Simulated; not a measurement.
## Hyperfine shifts in LiCrP2O7 from spin-polarised DFT

How far does Cr shift the 7Li, 31P and 17O resonances of LiCrP2O7 at 298 K?

Method: DFT, r2SCAN, plane-wave PAW, default files (PAW set soft_2), collinear spin, scalar-relativistic.

**1. The structure**

Symmetry: C2, No. 5, monoclinic system. The conventional cell has a = 6.541 Å, b = 8.141 Å, c = 4.504 Å, α = 90.00°, β = 103.51°, γ = 90.00°. Cr has 6 O at 1.98 to 2.03 Å nearest. Nearest to P lie 4 O at 1.51 to 1.61 Å. O has 1 P at 1.53 Å and 1 Cr at 2.03 Å and 1 Li at 2.10 Å nearest. Nearest to O lie 1 P at 1.51 Å and 1 Cr at 1.98 Å. O has 1 P at 1.53 Å and 1 Cr at 1.98 Å and 1 Li at 2.10 Å nearest. Nearest to O lie 2 P at 1.61 Å. Farther neighbours and most contacts between anions are not listed.

The cell is a computed entry of the Materials Project; it need not be the form that is stable at ambient conditions. The run's cell holds 22 atoms, a multiple of the primitive cell, so that one ion can be reversed against another. The atoms were relaxed beforehand at this level of theory at fixed cell, with all moments parallel.

**2. Saturated spin state**

With all Cr moments parallel, the spin density at each nucleus is that of the fully magnetised paramagnet.

Contents of input.yaml:

```yaml
crystal:
  lattice:
    - [-2.103976, 0.0, 8.758536]
    - [3.270597, -4.070656, 0.0]
    - [3.270597, 4.070656, 0.0]
  atoms:
    - { symbol: Cr, position: [0.0, 0.8788075887, 0.1211924113], spin: 3.0 }
    - { symbol: Cr, position: [0.5, 0.8788075887, 0.1211924113], spin: 3.0 }
    - { symbol: P, position: [0.2948123957, 0.3322906728, 0.2536825841] }
    - { symbol: P, position: [0.7948123957, 0.3322906728, 0.2536825841] }
    - { symbol: P, position: [0.2051876043, 0.7463174159, 0.6677093272] }
    - { symbol: P, position: [0.7051876043, 0.7463174159, 0.6677093272] }
    - { symbol: O, position: [0.4009934911, 0.151445153, 0.3435844488] }
    - { symbol: O, position: [0.9009934911, 0.151445153, 0.3435844488] }
    - { symbol: O, position: [0.3706630311, 0.5397174618, 0.1296927489] }
    - { symbol: O, position: [0.8706630311, 0.5397174618, 0.1296927489] }
    - { symbol: O, position: [0.1427377146, 0.1843068832, 0.0741821189] }
    - { symbol: O, position: [0.6427377146, 0.1843068832, 0.0741821189] }
    - { symbol: O, position: [0.25, 0.4691222415, 0.5308777585] }
    - { symbol: O, position: [0.75, 0.4691222415, 0.5308777585] }
    - { symbol: O, position: [0.0990065089, 0.6564155512, 0.848554847] }
    - { symbol: O, position: [0.5990065089, 0.6564155512, 0.848554847] }
    - { symbol: O, position: [0.3572622854, 0.9258178811, 0.8156931168] }
    - { symbol: O, position: [0.8572622854, 0.9258178811, 0.8156931168] }
    - { symbol: O, position: [0.1293369689, 0.8703072511, 0.4602825382] }
    - { symbol: O, position: [0.6293369689, 0.8703072511, 0.4602825382] }
    - { symbol: Li, position: [0.0, 0.2506008997, 0.7493991003] }
    - { symbol: Li, position: [0.5, 0.2506008997, 0.7493991003] }
magnetization:
  spin_polarized: true
kpoints:
  mp_grid: { grid: [3, 5, 5] }
scf:
  lower_state_search: "off"
  occupations: { method: fermi_dirac, width: 0.02 }
hamiltonian:
  xc: r2scan
output:
  efg:
    contact_densities: true
    quadrupole_moments_barn: { Cr: -0.15, O: -0.02558, Li: -0.0401 }
  forces: false
  write_density: true
  write_potential: true
  elf: true
  volumetric_format: npy
```

The run is started by

```console
> dft run input.yaml --threads 4 --pin off --max-ram 16384MiB --backend cpu --events-out ev --progress --plain --runs-dir out
```

Numbers of over 12 decimals in the logs are rounded to 6 here.

The log of the run:

```text
[a pick of lines, long numbers rounded; other set-up, energy and force rows are left out]
Functional definition: r2SCAN
Crystal: 22 atoms, lattice volume = 233.213 Å³
Basis set: ecut = 500 eV, 5925 PW (Γ), exchange–correlation on 288×160×160 points (64 copies of the dense FFT grid, shifted against one another)
Symmetry: 4 space group operations
Magnetic group: BNS 5.13 (UNI 20), of the structure as read, at distance tolerance 6.2e-5 Å
k-points: 24 of 75 (time reversal used)
Functional: x = r2scan, c = r2scan; τ floored in thin density (d = 2e-4 eV/Å³)
SCF iter   1: F=-18174.727694 eV  HF=-18194.431762 eV  |F-HF|=1.97e1  |Δ(HF+E_count)|=         —  Δρ=6.92e-2 (↑6.92e-2 ↓5.25e-2)  dr2=3.18e1  dr2_τ=8.70e-1  dr2_m=1.41e0  M=6.000 μB ∫|m|=6.738 μB  β_m=0.30  ethr=3.10e-3  ⟨swp⟩=6.9  Hψ=20617  notcnv=0  defer=104
preconditioner: auto → Resta (q_TF=auto, 2.500 Å⁻¹)  ε∞=3.6  [insulator: Δε(μ)=0.996 eV  Ē_g=16.291 eV  σ=0.020 eV  W_gap=1.00  n_scr=52 (ndim 8)  ℏωp=26.4 eV  f_vac=0.000  D(μ)=0.00/eV (n_scr^D=0)  ε∞_Penn≈3.6]
SCF iter   2: F=-18186.470078 eV  HF=-18189.989354 eV  |F-HF|=3.52e0  |Δ(HF+E_count)|=    4.44e0  Δρ=3.94e-2 (↑3.94e-2 ↓3.28e-2)  dr2=9.75e0  dr2_τ=1.21e-1  dr2_m=5.80e-1  M=6.000 μB ∫|m|=6.553 μB  β_m=1.20  ethr=3.10e-3  ⟨swp⟩=3.0  Hψ=8732  notcnv=0  defer=852
SCF iter   3: F=-18189.160344 eV  HF=-18189.544640 eV  |F-HF|=3.84e-1  |Δ(HF+E_count)|=   4.45e-1  Δρ=2.22e-2 (↑2.21e-2 ↓2.22e-2)  dr2=3.79e0  dr2_τ=5.20e-2  dr2_m=2.77e-2  M=6.000 μB ∫|m|=6.459 μB  β_m=1.20  ethr=3.10e-3  ⟨swp⟩=2.1  Hψ=7572  notcnv=0  defer=852  κ⁻¹=1.0e0(r=1)
SCF iter   4: F=-18190.222623 eV  HF=-18190.034655 eV  |F-HF|=1.88e-1  |Δ(HF+E_count)|=   4.90e-1  Δρ=1.28e-2 (↑1.28e-2 ↓1.28e-2)  dr2=7.81e-1  dr2_τ=1.83e-2  dr2_m=2.33e-2  M=6.000 μB ∫|m|=6.345 μB  β_m=1.20  ethr=2.75e-3  ⟨swp⟩=3.5  Hψ=8617  notcnv=0  defer=862  κ⁻¹=2.0e-1(r=2)
SCF iter   5: F=-18190.309329 eV  HF=-18190.261361 eV  |F-HF|=4.80e-2  |Δ(HF+E_count)|=   2.27e-1  Δρ=7.49e-3 (↑7.49e-3 ↓7.40e-3)  dr2=2.43e-1  dr2_τ=6.56e-3  dr2_m=2.22e-4  M=6.000 μB ∫|m|=6.327 μB  β_m=1.20  ethr=5.66e-4  ⟨swp⟩=3.9  Hψ=7621  notcnv=0  defer=862  κ⁻¹=1.9e-2(r=3)
SCF iter   6: F=-18190.329754 eV  HF=-18190.330682 eV  |F-HF|=9.28e-4  |Δ(HF+E_count)|=   6.93e-2  Δρ=1.55e-3 (↑1.55e-3 ↓1.27e-3)  dr2=1.93e-2  dr2_τ=2.67e-4  dr2_m=3.30e-4  M=6.000 μB ∫|m|=6.307 μB  β_m=1.20  ethr=1.76e-4  ⟨swp⟩=3.5  Hψ=7682  notcnv=0  defer=862  κ⁻¹=2.1e-3(r=4)
SCF iter   7: F=-18190.332874 eV  HF=-18190.330773 eV  |F-HF|=2.10e-3  |Δ(HF+E_count)|=   9.14e-5  Δρ=9.07e-4 (↑9.07e-4 ↓8.98e-4)  dr2=5.63e-3  dr2_τ=1.14e-4  dr2_m=1.15e-5  M=6.000 μB ∫|m|=6.296 μB  β_m=1.20  ethr=1.40e-5  ⟨swp⟩=2.0  Hψ=4842  notcnv=0  defer=862  κ⁻¹=9.2e-4(r=5)
SCF iter   8: F=-18190.333865 eV  HF=-18190.332759 eV  |F-HF|=1.11e-3  |Δ(HF+E_count)|=   1.99e-3  Δρ=5.38e-4 (↑5.34e-4 ↓5.38e-4)  dr2=1.75e-3  dr2_τ=3.81e-5  dr2_m=5.38e-6  M=6.000 μB ∫|m|=6.297 μB  β_m=1.20  ethr=4.08e-6  ⟨swp⟩=3.4  Hψ=7451  notcnv=0  defer=862  κ⁻¹=8.9e-5(r=6)
SCF iter   9: F=-18190.334098 eV  HF=-18190.334056 eV  |F-HF|=4.16e-5  |Δ(HF+E_count)|=   1.30e-3  Δρ=1.82e-4 (↑1.72e-4 ↓1.82e-4)  dr2=2.91e-4  dr2_τ=6.50e-6  dr2_m=2.93e-6  M=6.000 μB ∫|m|=6.300 μB  β_m=1.20  ethr=1.27e-6  ⟨swp⟩=2.4  Hψ=7500  notcnv=0  defer=862  κ⁻¹=2.7e-5(r=7)
SCF iter  10: F=-18190.334116 eV  HF=-18190.334151 eV  |F-HF|=3.55e-5  |Δ(HF+E_count)|=   9.52e-5  Δρ=8.54e-5 (↑7.91e-5 ↓8.54e-5)  dr2=5.30e-5  dr2_τ=2.06e-6  dr2_m=6.72e-7  M=6.000 μB ∫|m|=6.300 μB  β_m=1.20  ethr=2.11e-7  ⟨swp⟩=2.1  Hψ=6941  notcnv=0  defer=862  κ⁻¹=5.8e-6(r=8)
SCF iter  11: F=-18190.334078 eV  HF=-18190.334070 eV  |F-HF|=8.48e-6  |Δ(HF+E_count)|=   8.12e-5  Δρ=3.89e-5 (↑3.82e-5 ↓3.89e-5)  dr2=7.28e-6  dr2_τ=2.93e-7  dr2_m=3.92e-8  M=6.000 μB ∫|m|=6.300 μB  β_m=1.20  ethr=3.84e-8  ⟨swp⟩=2.1  Hψ=7620  notcnv=0  defer=862  κ⁻¹=2.2e-6(r=8)
SCF iter  12: F=-18190.334081 eV  HF=-18190.334077 eV  |F-HF|=4.14e-6  |Δ(HF+E_count)|=   6.62e-6  Δρ=2.19e-5 (↑2.19e-5 ↓2.12e-5)  dr2=2.68e-6  dr2_τ=7.40e-8  dr2_m=1.89e-8  M=6.000 μB ∫|m|=6.300 μB  β_m=1.20  ethr=5.28e-9  ⟨swp⟩=2.5  Hψ=6986  notcnv=0  defer=862  κ⁻¹=3.2e-6(r=8)
SCF iter  13: F=-18190.334081 eV  HF=-18190.334080 eV  |F-HF|=1.01e-6  |Δ(HF+E_count)|=   3.66e-6  Δρ=1.19e-5 (↑1.15e-5 ↓1.19e-5)  dr2=8.31e-7  dr2_τ=2.20e-8  dr2_m=4.71e-9  M=6.000 μB ∫|m|=6.300 μB  β_m=1.20  ethr=1.94e-9  ⟨swp⟩=2.1  Hψ=6900  notcnv=0  defer=862  κ⁻¹=1.3e-6(r=8)
SCF iter  14: F=-18190.334081 eV  HF=-18190.334081 eV  |F-HF|=4.82e-9  |Δ(HF+E_count)|=   1.15e-6  Δρ=4.82e-6 (↑4.82e-6 ↓4.44e-6)  dr2=1.61e-7  dr2_τ=3.01e-9  dr2_m=4.42e-9  M=6.000 μB ∫|m|=6.300 μB  β_m=1.20  ethr=6.02e-10  ⟨swp⟩=2.0  Hψ=7062  notcnv=0  defer=862  κ⁻¹=1.2e-5(r=8)
SCF iter  15: F=-18190.334081 eV  HF=-18190.334081 eV  |F-HF|=1.47e-8  |Δ(HF+E_count)|=   3.63e-8  Δρ=2.05e-6 (↑2.05e-6 ↓1.95e-6)  dr2=3.42e-8  dr2_τ=9.23e-10  dr2_m=3.42e-10  M=6.000 μB ∫|m|=6.300 μB  ethr=7.25e-11  ⟨swp⟩=14.1  Hψ=22342  notcnv=0
SCF 1 converged in 15 iterations: F = -18190.334081 eV  dr2 = 3.42e-8
SCF converged after 15 iterations
Magnetization: 6.0000 μB (72.0000 up, 66.0000 down)
Absolute magnetization: 6.3090 μB (∫|ρ↑−ρ↓|, with the PAW one-centre terms)
[...]
atom   4  P  V_zz =    +5.408636   η = 0.0829   by run symmetry: allowed
            electrostatic potential = -1488.579580 V   contact ρ = 15981.750550 e/Å³   contact ρ_s (e/Å³): all electrons +0.130652, valence +0.124582
  atom   5  P  V_zz =    +5.408636   η = 0.0829   by run symmetry: allowed
            electrostatic potential = -1488.579580 V   contact ρ = 15981.750550 e/Å³   contact ρ_s (e/Å³): all electrons +0.130652, valence +0.124582
  atom   6  P  V_zz =    +5.408636   η = 0.0829   by run symmetry: allowed
            electrostatic potential = -1488.579580 V   contact ρ = 15981.750550 e/Å³   contact ρ_s (e/Å³): all electrons +0.130652, valence +0.124582
  atom   7  O  V_zz =   +10.256979   η = 0.5011   by run symmetry: allowed   C_q = -6.3442 MHz
            electrostatic potential = -621.347056 V   contact ρ = 2150.746609 e/Å³   contact ρ_s (e/Å³): all electrons -0.044555, valence -0.024664
  atom   8  O  V_zz =   +10.256979   η = 0.5011   by run symmetry: allowed   C_q = -6.3442 MHz
            electrostatic potential = -621.347056 V   contact ρ = 2150.746609 e/Å³   contact ρ_s (e/Å³): all electrons -0.044555, valence -0.024664
  atom   9  O  V_zz =   +10.908917   η = 0.2934   by run symmetry: allowed   C_q = -6.7474 MHz
            electrostatic potential = -621.396555 V   contact ρ = 2150.242523 e/Å³   contact ρ_s (e/Å³): all electrons -0.049279, valence -0.012456
  atom  10  O  V_zz =   +10.908917   η = 0.2934   by run symmetry: allowed   C_q = -6.7474 MHz
            electrostatic potential = -621.396555 V   contact ρ = 2150.242523 e/Å³   contact ρ_s (e/Å³): all electrons -0.049279, valence -0.012456
  atom  11  O  V_zz =   +10.197130   η = 0.4899   by run symmetry: allowed   C_q = -6.3071 MHz
            electrostatic potential = -621.240387 V   contact ρ = 2150.595796 e/Å³   contact ρ_s (e/Å³): all electrons -0.001587, valence +0.011398
  atom  12  O  V_zz =   +10.197130   η = 0.4899   by run symmetry: allowed   C_q = -6.3071 MHz
            electrostatic potential = -621.240387 V   contact ρ = 2150.595796 e/Å³   contact ρ_s (e/Å³): all electrons -0.001587, valence +0.011398
  atom  13  O  V_zz =   +13.896528   η = 0.3572   by run symmetry: allowed   C_q = -8.5953 MHz
            electrostatic potential = -620.121856 V   contact ρ = 2149.535129 e/Å³   contact ρ_s (e/Å³): all electrons +0.020631, valence +0.026638
  atom  14  O  V_zz =   +13.896528   η = 0.3572   by run symmetry: allowed   C_q = -8.5953 MHz
            electrostatic potential = -620.121856 V   contact ρ = 2149.535129 e/Å³   contact ρ_s (e/Å³): all electrons +0.020631, valence +0.026638
  atom  15  O  V_zz =   +10.256979   η = 0.5011   by run symmetry: allowed   C_q = -6.3442 MHz
            electrostatic potential = -621.347056 V   contact ρ = 2150.746609 e/Å³   contact ρ_s (e/Å³): all electrons -0.044555, valence -0.024664
  atom  16  O  V_zz =   +10.256979   η = 0.5011   by run symmetry: allowed   C_q = -6.3442 MHz
            electrostatic potential = -621.347056 V   contact ρ = 2150.746609 e/Å³   contact ρ_s (e/Å³): all electrons -0.044555, valence -0.024664
  atom  17  O  V_zz =   +10.197130   η = 0.4899   by run symmetry: allowed   C_q = -6.3071 MHz
            electrostatic potential = -621.240387 V   contact ρ = 2150.595796 e/Å³   contact ρ_s (e/Å³): all electrons -0.001587, valence +0.011398
  atom  18  O  V_zz =   +10.197130   η = 0.4899   by run symmetry: allowed   C_q = -6.3071 MHz
            electrostatic potential = -621.240387 V   contact ρ = 2150.595796 e/Å³   contact ρ_s (e/Å³): all electrons -0.001587, valence +0.011398
  atom  19  O  V_zz =   +10.908917   η = 0.2934   by run symmetry: allowed   C_q = -6.7474 MHz
            electrostatic potential = -621.396555 V   contact ρ = 2150.242523 e/Å³   contact ρ_s (e/Å³): all electrons -0.049279, valence -0.012456
  atom  20  O  V_zz =   +10.908917   η = 0.2934   by run symmetry: allowed   C_q = -6.7474 MHz
            electrostatic potential = -621.396555 V   contact ρ = 2150.242523 e/Å³   contact ρ_s (e/Å³): all electrons -0.049279, valence -0.012456
  atom  21  Li V_zz =    +0.187693   η = 0.7085   by run symmetry: allowed   C_q = -0.1820 MHz
            electrostatic potential = -169.813051 V   contact ρ = 93.909962 e/Å³   contact ρ_s (e/Å³): all electrons +0.009124, valence +0.008573
  atom  22  Li V_zz =    +0.187693   η = 0.7085   by run symmetry: allowed   C_q = -0.1820 MHz
            electrostatic potential = -169.813051 V   contact ρ = 93.909962 e/Å³   contact ρ_s (e/Å³): all electrons +0.009124, valence +0.008573
--- Band table (eV; the first three rows and the last of 48) ---
  k-point 0 ↑: bands = ["-69.6168", "-69.6168", "-39.8026", "-39.8026", "-39.8024", "-39.8024", "-39.7808", "-39.7804", "-39.3024", "-39.3024", "-17.4963", "-17.3611", "-15.8196", "-15.8103", "-14.9567", "-14.7945", "-14.3710", "-14.0480", "-13.9986", "-13.9868", "-13.9665", "-13.9201", "-13.8847", "-13.8763", "-5.3828", "-5.2301", "-3.2647", "-2.0259", "-2.0131", "-1.7738", "-1.2553", "-1.2018", "-0.9745", "-0.8661" [...]
  k-point 1 ↑: bands = ["-69.6168", "-69.6168", "-39.8026", "-39.8026", "-39.8024", "-39.8024", "-39.7808", "-39.7804", "-39.3024", "-39.3024", "-17.4468", "-17.3291", "-15.9491", "-15.9111", "-14.8583", "-14.7413", "-14.3505", "-14.0330", "-14.0119", "-13.9813", "-13.9795", "-13.9265", "-13.8904", "-13.8873", "-5.3577", "-5.3105", "-3.0784", "-2.4614", "-1.8262", "-1.7470", "-1.1874", "-1.1214", "-1.0237", "-0.8606" [...]
  k-point 2 ↑: bands = ["-69.6168", "-69.6168", "-39.8026", "-39.8026", "-39.8024", "-39.8024", "-39.7808", "-39.7805", "-39.3024", "-39.3023", "-17.3528", "-17.2709", "-16.1544", "-16.0522", "-14.7281", "-14.6681", "-14.3059", "-14.0627", "-14.0236", "-13.9871", "-13.9626", "-13.9411", "-13.9078", "-13.8871", "-5.4240", "-5.3148", "-2.7712", "-2.7695", "-1.9435", "-1.6991", "-1.1143", "-1.0095", "-0.9639", "-0.7674" [...]
  k-point 23 ↓: bands = ["-65.9904", "-65.9904", "-39.3011", "-39.3011", "-36.1461", "-36.1461", "-36.1067", "-36.1067", "-36.0808", "-36.0805", "-17.3397", "-17.2844", "-16.1004", "-15.9936", "-14.6917", "-14.6811", "-14.2576", "-14.0672", "-14.0047", "-13.9714", "-13.9710", "-13.8901", "-13.8310", "-13.8187", "-5.4526", "-5.2731", "-2.8184", "-2.6262", "-1.8340", "-1.4154", "-1.1843", "-1.1099", "-0.9255", "-0.7554 [...]
[key lines of the parts left out:]
Free energy (F): -18190.334081 eV
Fermi energy:    7.228751 eV
```

Elapsed: 72 s, on 4 threads of Intel Xeon Platinum 8375C at 2.90GHz (Ice Lake), shared host; peak memory 2 GiB.

The cell holds 6.00 μB on 2 Cr, so S = 1.50. The contact field is B = (2μ₀/3) μB ρ_s, 7.769 T for 1 e/Å³, and A_iso = γB/(2πS) sums over all ions. The valence part leaves out the polarisation of the shells that the files keep in the core (H has none; for Li and Na most or all inner electrons count as valence):

| site | atom | atoms in cell | links to Cr | field (T) | valence part (T) | A_iso (MHz) |
| --- | --- | --- | --- | --- | --- | --- |
| Li | 21 | 2 | 3 Cr through links of 96° (2) and 112° (2) | 0.0709 | 0.0666 | 0.782 |
| P | 3 | 4 | 3 Cr through links of 128° (2) and 157° (1) | 1.02 | 0.968 | 11.7 |
| O(1) | 7 | 4 | bonded to 1 Cr at 2.03 Å | -0.346 | -0.192 | 1.33 |
| O(2) | 9 | 4 | bonded to 1 Cr at 1.98 Å | -0.383 | -0.0968 | 1.47 |
| O(3) | 11 | 4 | bonded to 1 Cr at 1.98 Å | -0.0123 | 0.0886 | 0.0475 |
| O(4) | 13 | 2 | no Cr within 3.2 Å | 0.160 | 0.207 | -0.617 |

Spin density in the ac plane at fractional y = 0.870, with atoms of Cr and O within 0.2 Å of it.

Values in e/Å³, 8 rows by 16 columns, each cell a mean:
```
0.1 0.0 0.0 0.0 0.0 0.0 0.0 0.1 0.1 0.0 0.0 0.0 0.0 0.0 0.0 0.1
0.0 0.0 0.0 0.0 0.0 0.0 0.0 0.0 0.0 0.0 0.0 0.0 0.0 0.0 0.0 0.0
0.0 0.0 0.0 0.0 0.0 0.0 0.0 0.0 0.0 0.0 0.0 0.0 0.0 0.0 0.0 0.0
0.0 0.0 0.0 0.0 0.0 0.0 0.0 0.0 0.0 0.0 0.0 0.0 0.0 0.0 0.0 0.0
0.0 0.0 0.0 0.0 0.0 0.0 0.0 0.0 0.0 0.0 0.0 0.0 0.0 0.0 0.0 0.0
0.2 0.0 0.0 0.0 0.0 0.0 0.0 0.2 0.2 0.0 0.0 0.0 0.0 0.0 0.0 0.2
2.3 0.5 0.0 0.0 0.0 0.0 0.2 1.6 2.3 0.5 0.0 0.0 0.0 0.0 0.2 1.6
1.7 0.3 0.0 0.0 0.0 0.0 0.2 1.2 1.7 0.3 0.0 0.0 0.0 0.0 0.2 1.2
```
Columns run along a (9.0 Å), rows up along c (5.2 Å). Atoms in or near the plane, at fractional coordinates: Cr at (0.00, 0.12), Cr at (0.50, 0.12), O at (0.13, 0.46), O at (0.63, 0.46).

(Continued in part 2 of 2.)

[Logs are printed without paths, hosts, clocks, repeated set-up lines and the standing remarks that a program may print on its own settings, such as how far it seeks lower states.]

[Hosts, paths, dates, database ids (printed as entryN), source tags and the programs' standing remarks are cut or masked in the printed files.]
